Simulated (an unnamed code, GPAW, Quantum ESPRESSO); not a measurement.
# Bands by layer and vacuum level of the (001) face of ZrGeTe (12-atom slab), part 7 of 10

Aim: the bands that angle-resolved photoemission would see on the (001) face of ZrGeTe (12-atom slab), and the vacuum level.

From the literature, measured:
- Band energy, surface-state Dirac point at X-bar, binding energy below the Fermi level, approximate: 400 meV (ARPES; single crystal cleaved in situ, measured at 15-20 K; surface-state feature, needs a slab calculation; position relative to the Fermi level depends on sample doping). “Observation of Gapless Dirac Surface States in ZrGeTe”, 2017, arxiv:1711.08011.
- Spin–orbit splitting, Rashba momentum splitting of the floating surface state at X-bar along M-X-M: 0.015 A-1 (ARPES, second derivative of intensity; (001) surface of a vapor-transport-grown single crystal; 80 K; only a trace of splitting, seen in second-derivative ARPES intensity; compared in the paper with a calculated momentum offset of 0.0146 A-1). “Dirac Nodal Line and Rashba Splitting Surface States in Nonsymmorphic ZrGeTe”, 2019, arxiv:1912.07002.

unnamed code, Quantum ESPRESSO 7.5 and GPAW 26.7.0; DFT, LDA, plane-wave PAW, default files, scalar-relativistic (the session's first sound run).

So far, work function, upper face (eV): step 3 (relaxing the atoms, LDA) 4.96; step 4 (bands by layer, LDA) 4.84; step 5 (with spin–orbit coupling, LDA spin-orbit) 4.83; step 8 (Quantum ESPRESSO: planar potential) 4.85.

**10. Quantum ESPRESSO: bands**

Level of this step: DFT, LDA, plane waves, ultrasoft GBRV pseudopotentials, scalar-relativistic (Quantum ESPRESSO).

The bands are solved at chosen points on the fixed potential, and their plane-wave coefficients give each state's share by layer.

Contents of bands.in:

```
&control
  calculation = 'bands'
  prefix = 'pes'
  outdir = './tmp'
  pseudo_dir = './pp'
  verbosity = 'high'
/
&system
  ibrav = 0
  nat = 12
  ntyp = 3
  ecutwfc = 40.0
  ecutrho = 200.0
  occupations = 'smearing'
  nbnd = 79
  smearing = 'fd'
  degauss = 0.00147
/
&electrons
  conv_thr = 7.2e-08
  mixing_beta = 0.3
  electron_maxstep = 120
  mixing_mode = 'local-TF'
  diago_full_acc = .true.
/
ATOMIC_SPECIES
Te 127.6000 te_lda_v1.uspp.F.UPF
Zr 91.2240 zr_lda_v1.uspp.F.UPF
Ge 72.6300 ge_lda_v1.4.uspp.F.UPF
CELL_PARAMETERS angstrom
 3.866000000 0.000000000 0.000000000
 0.000000000 3.866000000 0.000000000
 0.000000000 0.000000000 30.996656000
ATOMIC_POSITIONS crystal
Te 0.500000000 1.000000000 0.743467710
Zr 1.000000000 0.500000000 0.704811961
Ge 0.500000000 0.500000000 0.637543358
Ge 1.000000000 1.000000000 0.637543358
Zr 0.500000000 1.000000000 0.569631673
Te 1.000000000 0.500000000 0.535509379
Te 0.500000000 1.000000000 0.464490621
Zr 1.000000000 0.500000000 0.430368327
Ge 0.500000000 0.500000000 0.362456642
Ge 1.000000000 1.000000000 0.362456642
Zr 0.500000000 1.000000000 0.295188039
Te 1.000000000 0.500000000 0.256532290
K_POINTS crystal
34
 0.50000000 0.50000000 0.00000000 1
 0.46428571 0.46428571 0.00000000 1
 0.42857143 0.42857143 0.00000000 1
 0.39285714 0.39285714 0.00000000 1
 0.35714286 0.35714286 0.00000000 1
 0.32142857 0.32142857 0.00000000 1
 ! [... 26 more points ...]
 0.50000000 0.40000000 0.00000000 1
 0.50000000 0.45000000 0.00000000 1
```

Run with:

```
$ OMP_NUM_THREADS=1 mpirun -n 4 pw.x -nk 4 -in bands.in > bands.out
```

The log of the run:

```text
[banner, memory and clock lines left out]
Program PWSCF v.7.5 starts

          URL

     Atomic positions and unit cell read from directory:
     ./tmp/pes.save/

     Message from routine setup:
     using ibrav=0 with symmetry is DISCOURAGED, use correct ibrav instead

     G-vector sticks info

     bravais-lattice index     =            0
     lattice parameter (alat)  =       7.3057  a.u.
     unit-cell volume          =    3126.3323 (a.u.)^3
     number of atoms/cell      =           12
     number of atomic types    =            3
     number of electrons       =       128.00
     number of Kohn-Sham states=           79
     kinetic-energy cutoff     =      40.0000  Ry
     charge density cutoff     =     200.0000  Ry
     Exchange-correlation=  SLA  PZ   NOGX NOGC
                           (   1   1   0   0   0   0   0)

     celldm(1)=   7.305681  celldm(2)=   0.000000  celldm(3)=   0.000000
     celldm(4)=   0.000000  celldm(5)=   0.000000  celldm(6)=   0.000000

     crystal axes: (cart. coord. in units of alat)
               a(1) = (   1.000000   0.000000   0.000000 )
               a(2) = (   0.000000   1.000000   0.000000 )
               a(3) = (   0.000000   0.000000   8.017759 )

     reciprocal axes: (cart. coord. in units 2 pi/alat)
               b(1) = (  1.000000  0.000000  0.000000 )
               b(2) = (  0.000000  1.000000  0.000000 )
               b(3) = (  0.000000  0.000000  0.124723 )

     PseudoPot. # 1 for Te read from file:
     ./pp/te_lda_v1.uspp.F.UPF
     Pseudo is Ultrasoft + core correction, Zval =  6.0
     Generated by new atomic code, or converted to UPF format
     Using radial grid of  891 points,  5 beta functions with:
                l(1) =   0
                l(2) =   0
                l(3) =   1
                l(4) =   1
                l(5) =   2
     Q(r) pseudized with  6 coefficients,  rinner =    1.800   1.800   1.800
                                                       1.800   1.800

     PseudoPot. # 2 for Zr read from file:
     ./pp/zr_lda_v1.uspp.F.UPF
     Pseudo is Ultrasoft + core correction, Zval = 12.0
     Generated by new atomic code, or converted to UPF format
     Using radial grid of  887 points,  6 beta functions with:
                l(1) =   0
                l(2) =   0
                l(3) =   1
                l(4) =   1
                l(5) =   2
                l(6) =   2
     Q(r) pseudized with  6 coefficients,  rinner =    1.200   1.200   1.200
                                                       1.200   1.200

     PseudoPot. # 3 for Ge read from file:
     ./pp/ge_lda_v1.4.uspp.F.UPF
     Pseudo is Ultrasoft + core correction, Zval = 14.0
     Generated by new atomic code, or converted to UPF format
     Using radial grid of  873 points,  6 beta functions with:
                l(1) =   0
                l(2) =   0
                l(3) =   1
                l(4) =   1
                l(5) =   2
                l(6) =   2
     Q(r) pseudized with  8 coefficients,  rinner =    1.400   1.400   1.400
                                                       1.400   1.400

     atomic species   valence    mass     pseudopotential
     Te                6.00   127.60000     Te( 1.00)
     Zr               12.00    91.22400     Zr( 1.00)
     Ge               14.00    72.63000     Ge( 1.00)

     16 Sym. Ops., with inversion, found ( 8 have fractional translation)

                                    s                        frac. trans.

      isym =  1     identity

 cryst.   s( 1) = (     1          0          0      )
                  (     0          1          0      )
                  (     0          0          1      )

 cart.    s( 1) = (  1.0000000  0.0000000  0.0000000 )
                  (  0.0000000  1.0000000  0.0000000 )
                  (  0.0000000  0.0000000  1.0000000 )

      isym =  2     180 deg rotation - cart. axis [0,0,1]

 cryst.   s( 2) = (    -1          0          0      )
                  (     0         -1          0      )
                  (     0          0          1      )

 cart.    s( 2) = ( -1.0000000  0.0000000  0.0000000 )
                  (  0.0000000 -1.0000000  0.0000000 )
                  (  0.0000000  0.0000000  1.0000000 )

      isym =  3     180 deg rotation - cart. axis [0,1,0]

 cryst.   s( 3) = (    -1          0          0      )    f =(  0.5000000 )
                  (     0          1          0      )       (  0.5000000 )
                  (     0          0         -1      )       (  0.0000000 )

 cart.    s( 3) = ( -1.0000000  0.0000000  0.0000000 )    f =(  0.5000000 )
                  (  0.0000000  1.0000000  0.0000000 )       (  0.5000000 )
                  (  0.0000000  0.0000000 -1.0000000 )       (  0.0000000 )

      isym =  4     180 deg rotation - cart. axis [1,0,0]

 cryst.   s( 4) = (     1          0          0      )    f =( -0.5000000 )
                  (     0         -1          0      )       (  0.5000000 )
                  (     0          0         -1      )       (  0.0000000 )

 cart.    s( 4) = (  1.0000000  0.0000000  0.0000000 )    f =( -0.5000000 )
                  (  0.0000000 -1.0000000  0.0000000 )       (  0.5000000 )
                  (  0.0000000  0.0000000 -1.0000000 )       (  0.0000000 )

      isym =  5     180 deg rotation - cart. axis [1,1,0]

 cryst.   s( 5) = (     0          1          0      )
                  (     1          0          0      )
                  (     0          0         -1      )

 cart.    s( 5) = (  0.0000000  1.0000000  0.0000000 )
                  (  1.0000000  0.0000000  0.0000000 )
                  (  0.0000000  0.0000000 -1.0000000 )

      isym =  6     180 deg rotation - cart. axis [1,-1,0]

 cryst.   s( 6) = (     0         -1          0      )
                  (    -1          0          0      )
                  (     0          0         -1      )

 cart.    s( 6) = (  0.0000000 -1.0000000  0.0000000 )
                  ( -1.0000000  0.0000000  0.0000000 )
                  (  0.0000000  0.0000000 -1.0000000 )

      isym =  7      90 deg rotation - cart. axis [0,0,-1]

 cryst.   s( 7) = (     0         -1          0      )    f =( -0.5000000 )
                  (     1          0          0      )       (  0.5000000 )
                  (     0          0          1      )       (  0.0000000 )

 cart.    s( 7) = (  0.0000000  1.0000000  0.0000000 )    f =( -0.5000000 )
                  ( -1.0000000  0.0000000  0.0000000 )       (  0.5000000 )
                  (  0.0000000  0.0000000  1.0000000 )       (  0.0000000 )

      isym =  8      90 deg rotation - cart. axis [0,0,1]

 cryst.   s( 8) = (     0          1          0      )    f =(  0.5000000 )
[...]
cryst. coord.
[...]
k(   27) = (   0.5000000   0.1000000   0.0000000), wk =   0.0588235
        k(   28) = (   0.5000000   0.1500000   0.0000000), wk =   0.0588235
        k(   29) = (   0.5000000   0.2000000   0.0000000), wk =   0.0588235
        k(   30) = (   0.5000000   0.2500000   0.0000000), wk =   0.0588235
        k(   31) = (   0.5000000   0.3000000   0.0000000), wk =   0.0588235
        k(   32) = (   0.5000000   0.3500000   0.0000000), wk =   0.0588235
        k(   33) = (   0.5000000   0.4000000   0.0000000), wk =   0.0588235
        k(   34) = (   0.5000000   0.4500000   0.0000000), wk =   0.0588235

     Dense  grid:   149475 G-vectors     FFT dimensions: (  36,  36, 270)

     Smooth grid:   106787 G-vectors     FFT dimensions: (  30,  30, 240)

     The potential is recalculated from file :
     ./tmp/pes.save/charge-density

     negative rho (up, down):  2.432E-01 0.000E+00
     Starting wfcs are  104 randomized atomic wfcs

     Band Structure Calculation
     Davidson diagonalization with overlap

     Computing kpt #:     1  of     9 on this pool

     Computing kpt #:     2  of     9 on this pool

     Computing kpt #:     3  of     9 on this pool

     Computing kpt #:     4  of     9 on this pool

     Computing kpt #:     5  of     9 on this pool

     Computing kpt #:     6  of     9 on this pool

     Computing kpt #:     7  of     9 on this pool

     Computing kpt #:     8  of     9 on this pool

     Computing kpt #:     9  of     9 on this pool

     ethr =  5.62E-11,  avg # of iterations = 58.0

     End of band structure calculation

          k = 0.5000 0.5000 0.0000 ( 13308 PWs)   bands (ev):

   -44.7698 -44.7698 -44.7389 -44.7389 -22.9383 -22.9383 -22.9364 -22.9364
   -22.9113 -22.9113 -22.9113 -22.9113 -22.8764 -22.8764 -22.8234 -22.8234
   -19.8848 -19.8848 -19.8848 -19.8848 -19.8108 -19.8108 -19.8108 -19.8108
   -19.7962 -19.7962 -19.7947 -19.7947 -19.7259 -19.7259 -19.7250 -19.7250
   -19.6900 -19.6900 -19.6900 -19.6900  -6.9857  -6.9857  -6.2228  -6.2228
    -3.4761  -3.4761  -3.4759  -3.4759  -1.1007  -1.1007  -0.7315  -0.7315
    -0.5023  -0.5023   0.5468   0.5468   0.5468   0.5468   1.1258   1.1258
     1.4006   1.4006   2.5185   2.5185   2.6117   2.6117   2.6263   2.6263
     5.8495   5.8495   6.7355   6.7355   6.8650   6.8650   6.9662   6.9662
     7.3089   7.3089   7.4526   7.4526   7.9894   7.9894   8.0463

          k = 0.4643 0.4643 0.0000 ( 13310 PWs)   bands (ev):

   -44.7699 -44.7699 -44.7391 -44.7391 -22.9375 -22.9372 -22.9356 -22.9353
   -22.9106 -22.9105 -22.9103 -22.9103 -22.8766 -22.8766 -22.8237 -22.8236
   -19.8854 -19.8854 -19.8822 -19.8822 -19.8119 -19.8119 -19.8101 -19.8101
   -19.7958 -19.7958 -19.7942 -19.7942 -19.7265 -19.7265 -19.7253 -19.7253
   -19.6920 -19.6920 -19.6900 -19.6900  -7.0090  -6.9787  -6.2310  -6.2310
    -3.6009  -3.5965  -3.4540  -3.4538  -1.1626  -1.0829  -0.6322  -0.5946
    -0.4826  -0.3469   0.5502   0.5608   0.5617   0.5617   1.0419   1.1346
[...]
7.2141   7.2571   7.4322   7.4734   8.0026   8.0620   8.0713

          k = 0.4286 0.4286 0.0000 ( 13316 PWs)   bands (ev):

[...]
6.9672   7.0984   7.5151   7.6551   7.8405   8.0249   8.0321

          k = 0.3929 0.3929 0.0000 ( 13318 PWs)   bands (ev):

[...]
6.9193   7.0102   7.5903   7.6553   7.7422   8.0008   8.0214

          k = 0.3571 0.3571 0.0000 ( 13320 PWs)   bands (ev):

[...]
6.9091   7.0036   7.5048   7.6193   7.6530   7.9587   7.9822

          k = 0.3214 0.3214 0.0000 ( 13324 PWs)   bands (ev):

[...]
6.8750   6.9826   7.4428   7.5343   7.5617   7.8089   7.8117

          k = 0.2857 0.2857 0.0000 ( 13348 PWs)   bands (ev):

[...]
6.8998   6.9481   7.3883   7.4250   7.4748   7.5554   7.5683

          k = 0.2500 0.2500 0.0000 ( 13344 PWs)   bands (ev):

[...]
6.8265   7.1268   7.2053   7.2463   7.2509   7.2901   7.4050

          k = 0.2143 0.2143 0.0000 ( 13386 PWs)   bands (ev):

[...]
6.7533   6.7888   6.7956   7.0513   7.0564   7.1636   7.4073

          k = 0.1786 0.1786 0.0000 ( 13397 PWs)   bands (ev):

[...]
6.4122   6.4376   6.5926   6.9063   6.9233   7.0706   7.4789

          k = 0.1429 0.1429 0.0000 ( 13389 PWs)   bands (ev):

[...]
6.2854   6.3505   6.3852   6.7543   6.8077   7.0766   7.5352

          k = 0.1071 0.1071 0.0000 ( 13411 PWs)   bands (ev):

[...]
6.1901   6.1939   6.1960   6.6075   6.6922   7.1748   7.6941

          k = 0.0714 0.0714 0.0000 ( 13429 PWs)   bands (ev):

[...]
6.1265   6.1420   6.1766   6.4627   6.5628   7.3320   7.9326

          k = 0.0357 0.0357 0.0000 ( 13467 PWs)   bands (ev):

[...]
6.1273   6.1756   6.1836   6.3090   6.4206   7.4577   8.1035

          k = 0.0000 0.0000 0.0000 ( 13501 PWs)   bands (ev):

[...]
6.1257   6.1901   6.1901   6.1982   6.3411   7.4887   8.1048

          k = 0.0500 0.0000 0.0000 ( 13473 PWs)   bands (ev):

[...]
6.0829   6.2632   6.2688   6.3003   6.3885   7.4587   8.1068

[...]
k = 0.5000 0.1000 0.0000 ( 13340 PWs)   bands (ev):

[...]
6.7712   6.7712   6.8666   6.8666   7.0879   7.0879   7.4592

          k = 0.5000 0.1500 0.0000 ( 13370 PWs)   bands (ev):

[...]
6.7912   6.7912   6.8908   6.8908   7.1009   7.1009   7.6208

          k = 0.5000 0.2000 0.0000 ( 13350 PWs)   bands (ev):

[...]
6.8141   6.8141   6.9356   6.9356   7.1716   7.1716   7.8464

          k = 0.5000 0.2500 0.0000 ( 13358 PWs)   bands (ev):

[...]
6.8447   6.8447   7.0033   7.0033   7.2986   7.2986   8.0919

          k = 0.5000 0.3000 0.0000 ( 13350 PWs)   bands (ev):

[...]
6.9450   6.9450   7.0859   7.0859   7.4751   7.4751   8.2874

          k = 0.5000 0.3500 0.0000 ( 13356 PWs)   bands (ev):

[...]
7.0964   7.0964   7.1681   7.1681   7.6878   7.6878   8.3433

          k = 0.5000 0.4000 0.0000 ( 13352 PWs)   bands (ev):

[...]
7.2244   7.2244   7.2604   7.2604   7.9140   7.9140   8.2217

          k = 0.5000 0.4500 0.0000 ( 13306 PWs)   bands (ev):

[...]
-22.9117 -22.9117 -22.9091 -22.9091 -22.8766 -22.8766 -22.8236 -22.8236
   -19.8838 -19.8838 -19.8838 -19.8838 -19.8110 -19.8110 -19.8110 -19.8110
   -19.7957 -19.7957 -19.7943 -19.7943 -19.7263 -19.7263 -19.7255 -19.7255
   -19.6910 -19.6910 -19.6910 -19.6910  -6.9936  -6.9936  -6.2306  -6.2306
    -3.5284  -3.5284  -3.5260  -3.5260  -1.1214  -1.1214  -0.6076  -0.6076
    -0.4226  -0.4226   0.5281   0.5281   0.5878   0.5878   1.0889   1.0889
     1.4518   1.4518   2.4607   2.4607   2.6166   2.6166   2.6779   2.6779
     5.8547   5.8547   6.6971   6.6971   6.8450   6.8450   6.9384   6.9384
     7.2833   7.2833   7.3887   7.3887   8.0584   8.0584   8.0928

     XML data file, pseudopotentials, collected wavefunctions

```

A(k,E), total over k along the path and E. Zero: Fermi level.

Ten even steps from '_' (0.0 eV⁻¹) to '@' (11.2 eV⁻¹), each cell a mean:
```
####**==----==##**==::::..______..::--==++****++********######%%%%####
==++####**++====##**++----::..::========++++**@@@@@@%%%%%%##******++==
....::::==++==----==**##%%%%@@%%++==++##======......::::------::......
::::::::----====----++==--++++++++++++::::..______..--::..::--::::::::
____________..::==::--====......==++++++==--::::--::__..::::__________
________________..++::::::======::......::--==..__..::::______________
________________--..--::..::::::......::------++**--__________________
____________..--..::::--::::::::..::::....::::**##%%--..______________
______..::--======----==++######**======++**##------**==----::..______
******++====++::::::::==++==--==++######++--......::--##----==++++****
--------::::::::..::++####**==++**++++++==++++++++++--==##==----------
....::----==--==++##++--==++##**++**==----======----++----++----::....
++==--::++====++++----------::--::..--::::....::==----==++----::--==++
--==++##**++==::::--==--::......::--::::........____..::--**++++++==--
========::::::----::..____..::..______::--..______________::**++--====
....--::::--------......::------::..____..--::........::--::..==++....
++++--::::::::::......::--______--..::::____::::::::..__________::++++
----::::::....______::::..........--__......__::::::::::::::::::::----
__________________::..______________::______..________________________
________________::____________________::______________________________
____________::::________________________..____________________________
______..::::____________________________....__________________________
```
Columns: k along the path (Å⁻¹) from 0 to 2.77; rows upwards: E (eV) from -7.7 to 2.75.

Peaks of A(k,E) at the labelled points: for each region the eleven nearest the zero at most, each over 6 % of that point's highest, and the highest may be left out; weight and spread sum the levels within three half widths or 0.3 eV, so near peaks share levels. Peaks of the spectral function, the first 40 of 82 rows:

```csv
point,weight on,E (eV),A (1/eV),weight near the peak,rms spread of levels (eV)
M,total,-5.24,7.982,4,0.115
M,total,-5.02,7.773,4,0.115
M,total,-3.96,13.11,4,0
M,total,-3.38,7.627,4,0.137
M,total,-3.12,7.49,4,0.137
M,total,-1.92,16.16,6,0.048
M,total,1.34,6.651,2,0
M,total,2.36,12.6,6,0.094
M,total,2.82,9.771,4,0.072
M,top,-5.02,0.537,0.216,0.111
M,top,-3.96,6.335,1.996,0
M,top,-1.98,3.773,1.452,0.05
M,top,1.34,2.292,0.704,0
M,top,2.46,3.34,1.172,0.088
M,middle,-5.62,6.139,1.904,0
M,middle,-5.26,1.418,0.352,0.085
M,middle,-3.38,6.25,3.11,0.136
M,middle,-3.12,4.852,3.11,0.136
M,middle,-1.9,1.204,0.387,0.036
M,middle,1.34,0.879,0.244,0
M,middle,2.34,5.136,2.088,0.064
M,middle,2.8,4.409,1.299,0.013
Γ,total,-2.64,12.54,5,0.067
Γ,total,-2.1,6.586,2,0.044
Γ,total,-1.38,13.79,5,0.095
Γ,total,-1.04,7.792,2,0
Γ,total,-0.44,3.956,1,0
Γ,total,0.04,4.92,3,0.104
Γ,total,0.22,6.935,3,0.104
Γ,total,1.06,7.192,4,0.143
Γ,total,1.34,8.848,5,0.199
Γ,total,1.66,16.05,6,0.072
Γ,top,-4.46,1.294,0.426,0.03
Γ,top,-3.82,1.163,0.348,0
Γ,top,-2.66,1.482,0.554,0.068
Γ,top,-2.1,1.327,0.413,0.044
Γ,top,-1.38,5.814,2.018,0.072
Γ,top,-0.44,0.473,0.102,0
Γ,top,0.02,0.868,0.401,0.095
Γ,top,0.2,0.868,0.401,0.095
```

Levels are drawn here with a half width of 0.1 eV, so heights of A(k,E) don't compare between steps with other widths.

(Continued in part 8 of 10.)

[Logs are printed without paths, hosts, clocks, repeated set-up lines and the standing remarks that a program may print on its own settings, such as how far it seeks lower states.]

[Hosts, paths, dates, database ids (printed as entryN), source tags and the programs' standing remarks are cut or masked in the printed files.]

[Maps of the electrostatic potential energy from the unnamed code leave out the sawtooth potential of an applied field or a dipole correction, so their vacuum need not be flat; work functions include it.]
